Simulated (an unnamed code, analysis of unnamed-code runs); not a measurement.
## N3V (0) in a 128-atom cell of C (Fd-3m)

How does the lattice of C (Fd-3m) respond to N3V at charge 0, and which states lie at the filling edge? The model is a cell of 128 host atoms with 1 site emptied and 3 N put on sites of the host.

Main program and level: unnamed code; plane-wave PAW DFT, PBEsol; relaxation and single points of a defect supercell.

## 1. The starting structure

The cell holds 127 atoms: 124 C and 3 N. Cell: a = 10.052 Å, b = 10.052 Å, c = 10.052 Å, α = 60.0°, β = 60.0°, γ = 60.0°. It derives from C (space group Fd-3m). Nearest the centre at fractional (0.500, 0.500, 0.500): N54 at 1.54 Å, C85 at 1.54 Å, N78 at 1.54 Å, N84 at 1.54 Å, C108 at 2.51 Å, C55 at 2.51 Å, C61 at 2.51 Å, C53 at 2.51 Å.

Known beforehand: the electronic dielectric constant, 5.87, and the static one, 5.87, from a response run on this crystal (DFPT, PBEsol) at that run's own cell.

The cell's shortest repeat is 10.1 Å.

Spin is on, and the cell's moment is fixed at 1 μB.

## 2. Geometry, PBEsol

Random displacements of about 0.05 Å break the site symmetry at the start, so that the relaxation can reach a distorted minimum if there is one. Forces are taken at the zone centre alone. The electron count is odd, so at least one spin is unpaired; this run locks the moment at 1 μB.

The input, q0_M1.relax_smeared/input.yaml:

```yaml
crystal:
  lattice:
    - [0.0, 1.7769015, 1.7769015]
    - [1.7769015, 0.0, 1.7769015]
    - [1.7769015, 1.7769015, 0.0]
  atoms:
    - { symbol: C, position: [0.0, 0.0, 0.0] }
    - { symbol: C, position: [0.25, 0.25, 0.25] }
  supercell: [4, 4, 4]
  defects:
    - { vacancy: 84 }
    - { substitution: { at: 53, symbol: "N" } }
    - { substitution: { at: 77, symbol: "N" } }
    - { substitution: { at: 83, symbol: "N" } }
basis:
  ecutwfc: 420
  xc_grid: 2
hamiltonian:
  xc: pbesol
kpoints:
  mp_grid: { grid: [1, 1, 1] }
magnetization:
  spin_polarized: true
  initial_magnetization: 1
  spin_locking: { lock_magnetization: hard }
scf:
  occupations: { method: fermi_dirac, width: 0.01 }
  max_iter: 80
output:
  forces: true
  charged_corrections:
    epsilon: 5.87
    static_epsilon: 5.87
    defect_position: [0.5, 0.5, 0.5]
relax:
  f_tol: 0.01
  max_steps: 80
  random_displacement: { amplitude: 0.05, seed: 7 }
checkpoint:
  write: "../q0_M1.relax_smeared.run"
  compress: false
  write_wavefunctions: true
  write_every: 100000
```

Launch:

```bash
> dft run input.yaml --threads 4 --pin off --max-ram 14131MiB --backend cpu --events-out ev --progress --plain --runs-dir out
```

Numbers of over 12 decimals in the logs are rounded to 6 here.

Output:

```text
[... repeated set-up lines and file paths are left out, and long positions are rounded to six places ...]
Engine: dft, aarch64-unknown-linux-gnu
Pseudopotentials: kind: paw
Pseudopotential: C, paw, valence charge 4, recommended cutoff 420 eV (normal), C.paw
Pseudopotential: N, paw, valence charge 5, recommended cutoff 420 eV (normal), N.paw
Functional definition: PBEsol
  exchange = pbesol_x
  correlation = pbesol_c
Crystal: 127 atoms, lattice volume = 718.125 Å³
Basis set: ecut = 420 eV, 14163 PW (Γ), exchange–correlation on 144×144×144 points (8 copies of the dense FFT grid, shifted against one another)
Bands: 383, of which v1, the nominal top of the filled ones, is band 256 counted from 1 (255 counted from 0)
Symmetry: 1 space group operations
k-points: 1
Non-local potential: C, projectors of the file, l = 0: 2, l = 1: 2, l = 2: 1
Non-local potential: N, projectors of the file, l = 0: 2, l = 1: 2, l = 2: 1
PAW form: soft (Blöchl's): semilocal exchange-correlation on the pseudo side does not see the compensation charge
PAW frozen core: C, regenerated for the run's functional, and the local potential with it (the file was generated under x = pbe(κ = 0.804, μ = 0.219515), c = pbe(β = 0.066725))
PAW frozen core: N, regenerated for the run's functional, and the local potential with it (the file was generated under x = pbe(κ = 0.804, μ = 0.219515), c = pbe(β = 0.066725))
PAW one-centre angular grid: C, 110 points (default); XC on 64 Gauss nodes
PAW one-centre angular grid: N, 110 points (default); XC on 64 Gauss nodes
Initial density: superposition of atomic densities (chi_scale 0.1, normalization cell, long waves kept (reshape's long-wave potential 0.46 eV rms))
Starting moments: Σ|m| = 1 μB on 127 of 127 sites
Initial wavefunctions: pseudopotential atomic-orbital guess
Functional: x = pbesol(κ = 0.804, μ = 0.123457), c = pbesol(β = 0.046)
SCF iter   1: F=—  HF=-31738.701800 eV  |F-HF|=—  |Δ(HF+E_count)|=         —  Δρ=7.24e-2 (↑7.24e-2 ↓7.24e-2)  dr2=1.14e2  dr2_m=2.83e-1  M=1.000 μB ∫|m|=1.004 μB  β_m=0.30  ethr=3.10e-3  ⟨swp⟩=7.0  Hψ=3072  notcnv=0  defer=128
preconditioner: auto → Resta (q_TF=auto, 2.578 Å⁻¹)  ε∞=4.3  [insulator: Δε(μ)=0.542 eV  Ē_g=17.169 eV  σ=0.010 eV  W_gap=1.00  n_scr=180 (ndim 8)  ℏωp=31.3 eV  f_vac=0.000  D(μ)=0.00/eV (n_scr^D=0)  ε∞_Penn≈4.3]
spin=Collinear: Resta preconditioning applied to the charge; magnetization (m = ρ↑ − ρ↓) channel mixes plain (no charge-response kernel on spin).
SCF iter   2: F=—  HF=-31721.032611 eV  |F-HF|=—  |Δ(HF+E_count)|=    1.77e1  Δρ=5.24e-2 (↑5.24e-2 ↓5.23e-2)  dr2=5.84e1  dr2_m=1.83e-1  M=1.000 μB ∫|m|=1.017 μB  β_m=0.65  ethr=3.10e-3  ⟨swp⟩=3.0  Hψ=1406  notcnv=0  defer=242
SCF iter   3: F=—  HF=-31700.981196 eV  |F-HF|=—  |Δ(HF+E_count)|=    2.01e1  Δρ=6.38e-3 (↑6.27e-3 ↓6.38e-3)  dr2=9.28e-1  dr2_m=1.26e-3  M=1.000 μB ∫|m|=1.111 μB  β_m=0.63  ethr=3.10e-3  ⟨swp⟩=3.0  Hψ=1420  notcnv=0  defer=240
SCF iter   4: F=—  HF=-31700.894514 eV  |F-HF|=—  |Δ(HF+E_count)|=   8.67e-2  Δρ=2.46e-3 (↑2.46e-3 ↓2.45e-3)  dr2=7.84e-2  dr2_m=2.59e-4  M=1.000 μB ∫|m|=1.122 μB  β_m=0.74  ethr=1.82e-4  ⟨swp⟩=3.5  Hψ=1386  notcnv=0  defer=240
SCF iter   5: F=—  HF=-31700.957148 eV  |F-HF|=—  |Δ(HF+E_count)|=   6.26e-2  Δρ=6.72e-4 (↑6.69e-4 ↓6.72e-4)  dr2=6.59e-3  dr2_m=2.10e-5  M=1.000 μB ∫|m|=1.129 μB  β_m=0.77  ethr=1.53e-5  ⟨swp⟩=3.0  Hψ=1028  notcnv=0  defer=240
SCF iter   6: F=—  HF=-31700.961769 eV  |F-HF|=—  |Δ(HF+E_count)|=   4.62e-3  Δρ=1.27e-4 (↑1.23e-4 ↓1.27e-4)  dr2=2.59e-4  dr2_m=3.44e-6  M=1.000 μB ∫|m|=1.133 μB  β_m=0.77  ethr=1.29e-6  ⟨swp⟩=2.0  Hψ=1052  notcnv=0  defer=240
SCF iter   7: F=—  HF=-31700.961893 eV  |F-HF|=—  |Δ(HF+E_count)|=   1.24e-4  Δρ=3.99e-5 (↑3.58e-5 ↓3.99e-5)  dr2=2.35e-5  dr2_m=5.15e-7  M=1.000 μB ∫|m|=1.133 μB  β_m=0.78  ethr=5.07e-8  ⟨swp⟩=2.0  Hψ=1158  notcnv=0  defer=240
SCF iter   8: F=—  HF=-31700.961903 eV  |F-HF|=—  |Δ(HF+E_count)|=   9.91e-6  Δρ=1.20e-5 (↑1.18e-5 ↓1.20e-5)  dr2=2.44e-6  dr2_m=5.90e-8  M=1.000 μB ∫|m|=1.134 μB  β_m=0.76  ethr=4.89e-10  ⟨swp⟩=4.0  Hψ=2277  notcnv=0
SCF iter   9: F=-31700.961904 eV  HF=-31700.961904 eV  |F-HF|=1.85e-8  |Δ(HF+E_count)|=   6.13e-7  Δρ=2.81e-6 (↑2.81e-6 ↓2.63e-6)  dr2=1.18e-7  dr2_m=8.58e-9  M=1.000 μB ∫|m|=1.134 μB  ethr=4.78e-10  ⟨swp⟩=4.0  Hψ=1797  notcnv=0
SCF 1 converged in 9 iterations: F = -31700.961904 eV  dr2 = 1.18e-7
  greatest PAW one-centre occupation: 0.788 electrons in one spin orbital (limit 2), on the N atom at site 83 (counted from 0), in its partial waves of l = 0
relax step   1: F+E_penalty+E_count = -31700.96190395 eV  Δ(F+E_penalty+E_count) = +0.000e0 eV  max|allowed force component| = 3.874e0 eV/Å  Δτ_max = 0.0000 Å  (9 SCF iters, dr2 threshold 2.50e-6 eV, accepted)
[... the SCF cycles and remarks between the steps are left out from here to the last step ...]
relax step   2: F+E_penalty+E_count = -31708.09676862 eV  Δ(F+E_penalty+E_count) = -7.135e0 eV  max|allowed force component| = 2.465e0 eV/Å  Δτ_max = 0.0906 Å  (6 SCF iters, dr2 threshold 1.00e-4 eV, accepted)
relax step   3: F+E_penalty+E_count = -31709.76294570 eV  Δ(F+E_penalty+E_count) = -1.666e0 eV  max|allowed force component| = 1.885e-1 eV/Å  Δτ_max = 0.0643 Å  (5 SCF iters, dr2 threshold 1.00e-4 eV, accepted)
relax step   4: F+E_penalty+E_count = -31709.77092582 eV  Δ(F+E_penalty+E_count) = -7.980e-3 eV  max|allowed force component| = 3.798e-2 eV/Å  Δτ_max = 0.0144 Å  (5 SCF iters, dr2 threshold 2.22e-6 eV, accepted)
SCF iter   1: F=—  HF=-31709.771475 eV  |F-HF|=—  |Δ(HF+E_count)|=         —  Δρ=1.15e-4 (↑1.15e-4 ↓1.15e-4)  dr2=2.13e-4  dr2_m=1.30e-6  M=1.000 μB ∫|m|=1.141 μB  β_m=0.30  ethr=4.88e-7  ⟨swp⟩=4.0  Hψ=1769  notcnv=0  defer=243
SCF iter   2: F=—  HF=-31709.771429 eV  |F-HF|=—  |Δ(HF+E_count)|=   4.53e-5  Δρ=7.91e-5 (↑7.88e-5 ↓7.91e-5)  dr2=8.99e-5  dr2_m=6.90e-7  M=1.000 μB ∫|m|=1.141 μB  β_m=0.59  ethr=4.17e-8  ⟨swp⟩=1.0  Hψ=882  notcnv=0  defer=243
SCF iter   3: F=—  HF=-31709.771359 eV  |F-HF|=—  |Δ(HF+E_count)|=   7.08e-5  Δρ=1.17e-5 (↑1.16e-5 ↓1.17e-5)  dr2=3.22e-6  dr2_m=2.44e-8  M=1.000 μB ∫|m|=1.141 μB  β_m=0.67  ethr=1.76e-8  ⟨swp⟩=2.0  Hψ=892  notcnv=0  defer=243
SCF iter   4: F=—  HF=-31709.771358 eV  |F-HF|=—  |Δ(HF+E_count)|=   6.41e-7  Δρ=3.01e-6 (↑2.95e-6 ↓3.01e-6)  dr2=2.59e-7  dr2_m=1.28e-9  M=1.000 μB ∫|m|=1.141 μB  β_m=0.72  ethr=6.30e-10  ⟨swp⟩=2.0  Hψ=1032  notcnv=0  defer=243
SCF iter   5: F=-31709.771358 eV  HF=-31709.771358 eV  |F-HF|=1.83e-9  |Δ(HF+E_count)|=   2.70e-8  Δρ=8.24e-7 (↑8.11e-7 ↓8.24e-7)  dr2=1.50e-8  dr2_m=1.20e-10  M=1.000 μB ∫|m|=1.141 μB  ethr=1.96e-11  ⟨swp⟩=4.0  Hψ=1841  notcnv=0
SCF 5 converged in 5 iterations: F = -31709.771358 eV  dr2 = 1.50e-8
relax step   5: F+E_penalty+E_count = -31709.77135791 eV  Δ(F+E_penalty+E_count) = -4.321e-4 eV  max|allowed force component| = 6.544e-3 eV/Å  Δτ_max = 0.0016 Å  (5 SCF iters, accepted)
NSCF: frozen V_eff on 1 k-points
the band table was solved once a step of the walk had ended and its energy, with any forces and stress, was formed, with the checks that follow a solve (3590 applications of the Hamiltonian). They found nothing against the state; [...]
SCF converged after 5 iterations
Magnetization: 1.0000 μB (256.0000 up, 255.0000 down)
Absolute magnetization: 1.1410 μB (∫|ρ↑−ρ↓|, with the PAW one-centre terms)
Spin contamination: 0.0029 ħ² per cell (⟨S²⟩ above its minimum at these occupations)
Per-site moments (μB) at R_I (Å): [(-8.288267106175132e-5, 0.634909), (0.000233262, 0.634732), (-4.296258030767454e-5, 0.634572), [... 124 left out ...]
Free energy (F): -31709.771358 eV
Harris-Foulkes:  -31709.771358 eV  (|F-HF|=1.83e-9)
Internal energy: -31709.771358 eV  (E = F + TS)
E sigma→0 (E₀):  -31709.771358 eV
Fermi energy:    15.140179 (↑ 16.041011, ↓ 14.754107) eV
--- Per-component energies (eV) ---
  E_band       = 2183.085970
  E_kinetic    = 11874.578510
  E_local      = -8181.834242  (includes V_loc(G=0)·N_el)
  E_nonlocal   = 3447.585334
  E_hartree    = 1827.305664
  E_xc         = -6180.054798
  E_vxc        = -7701.440502  (∫ρ·V_xc dr)
  E_paw        = -12198.272243  (= ΣΔE_a)
  E_vpaw       = -910.415183  (= ΣTr[D̂ρ^β])
  E_aug_tail   = 0.001391  (compensation charges beyond the density's cutoff)
  E_ewald      = -22301.781732
  E_core_change = 2.700759  (= ΣΔE_core)
  E_smearing   = -0.000000  (= −TS)
  E_closure    = -0.000000  (closes the sum)
  Σ components = -31709.771358   (vs F -31709.771358, Δ=0.00e0)
--- Forces (eV/Å), atoms counted from 1 ---
  atom   1  C     -0.00023337    -0.00022951    -0.00060194
  atom   2  C     -0.00015963    -0.00072858    -0.00176030
  [... 50 atoms left out ...]
  atom  53  C      0.00013818     0.00302643     0.00097814
  atom  54  N     -0.00096664    -0.00208116    -0.00242017
  atom  55  C     -0.00352149    -0.00060321     0.00256588
  [... 5 atoms left out ...]
  atom  61  C     -0.00236491     0.00051631     0.00149151
  [... 16 atoms left out ...]
  atom  78  N     -0.00204097    -0.00250119    -0.00264929
  atom  79  C      0.00141441     0.00105850     0.00179979
  [... 4 atoms left out ...]
  atom  84  N     -0.00219778    -0.00422076    -0.00289869
  atom  85  C      0.00074598    -0.00149550    -0.00039214
  [... 6 atoms left out ...]
  atom  92  C      0.00013137     0.00032960     0.00047817
  [... 15 atoms left out ...]
  atom 108  C      0.00046323    -0.00114633     0.00140604
  [... 19 atoms left out ...]
  max |Σ_I F_I| component: 3.11e-5 eV/Å
--- Band table (eV) ---
  k-point 0 ↑: bands = ["-8.4736", "-7.2038", "-7.2038", "-7.0882", [... 375 left out ...] "24.6090", "24.6184", "24.6184", "24.6431"]
  k-point 0 ↓: bands = ["-8.4645", "-7.1929", "-7.1929", "-7.0763", [... 375 left out ...] "24.6116", "24.6235", "24.6236", "24.6525"]
--- Relaxed structure (5 steps of the walk, 5 accepted, 0 SCFs on fresh bases) ---
  F+E_penalty+E_count = -31709.77135791 eV   max|allowed force component| = 6.544e-3 eV/Å
  atoms:
    - { symbol: C, position: [-8.427263583988515e-5, 0.000129, 4.4974496086064975e-6] }
    - { symbol: C, position: [0.062436, 0.062649, 0.062523] }
    [... 50 atoms left out ...]
    - { symbol: C, position: [0.249225, 0.503035, 0.502910] }
    - { symbol: N, position: [0.297133, 0.568504, 0.568384] }
    - { symbol: C, position: [0.248009, 0.502940, 0.746702] }
    [... 5 atoms left out ...]
    - { symbol: C, position: [0.248012, 0.746815, 0.502822] }
    [... 16 atoms left out ...]
    - { symbol: N, position: [0.568294, 0.297345, 0.568382] }
    - { symbol: C, position: [0.502721, 0.248232, 0.746689] }
    [... 4 atoms left out ...]
    - { symbol: N, position: [0.568294, 0.568504, 0.297226] }
    - { symbol: C, position: [0.568275, 0.568486, 0.568364] }
    [... 6 atoms left out ...]
    - { symbol: C, position: [0.500055, 0.748214, 0.500151] }
    [... 15 atoms left out ...]
    - { symbol: C, position: [0.746603, 0.248230, 0.502818] }
    [... 19 atoms left out ...]
```

Wall time 71 s (4 threads of Arm Neoverse V1, shared host); peak memory 2 GiB.

The steps of the relaxation:

```csv
step,energy less that of the first step (eV),largest force component (eV/Å)
1,0.0000,3.8742
2,-7.1349,2.4645
3,-8.8010,0.1885
4,-8.8090,0.0380
5,-8.8095,0.0065
```

The atoms that moved most (Å, from the sites as typed, ahead of the random displacement):

```
atom      dx      dy      dz  length
 C85   0.083   0.083   0.083   0.144
 N78  -0.067   0.083  -0.067   0.126
 N84  -0.067  -0.067   0.083   0.126
 N54   0.083  -0.067  -0.067   0.126
 C53   0.041   0.016   0.016   0.047
 C77   0.015   0.041   0.015   0.047
 C83   0.016   0.016   0.041   0.047
C114   0.006  -0.037  -0.004   0.038
```

The largest force component ends at 0.0065 eV/Å, within the tolerance of 0.01 eV/Å. The energy fell by 8.81 eV, counted from the randomly displaced start.

Neighbours of the ideal centre at the end:

```csv
atom,distance (Å)
N78,1.663
N84,1.664
N54,1.665
C85,1.684
C77,2.490
C83,2.491
C53,2.491
C116,2.495
C86,2.495
C92,2.496
C108,2.505
C79,2.505
C114,2.506
C55,2.507
C90,2.507
C61,2.507
```

[end of part 1 of 2]

[Logs are printed without paths, hosts, clocks, repeated set-up lines and the standing remarks that a program may print on its own settings, such as how far it seeks lower states.]

[Hosts, paths, dates, database ids (printed as entryN), source tags and the programs' standing remarks are cut or masked in the printed files.]

[A defect's name tells the site on which it was built; relaxed atoms can leave that site.]

[For some hosts the program warned that the k-mesh of the response run may be too coarse for force constants and the static dielectric constant; such warnings are not shown here.]
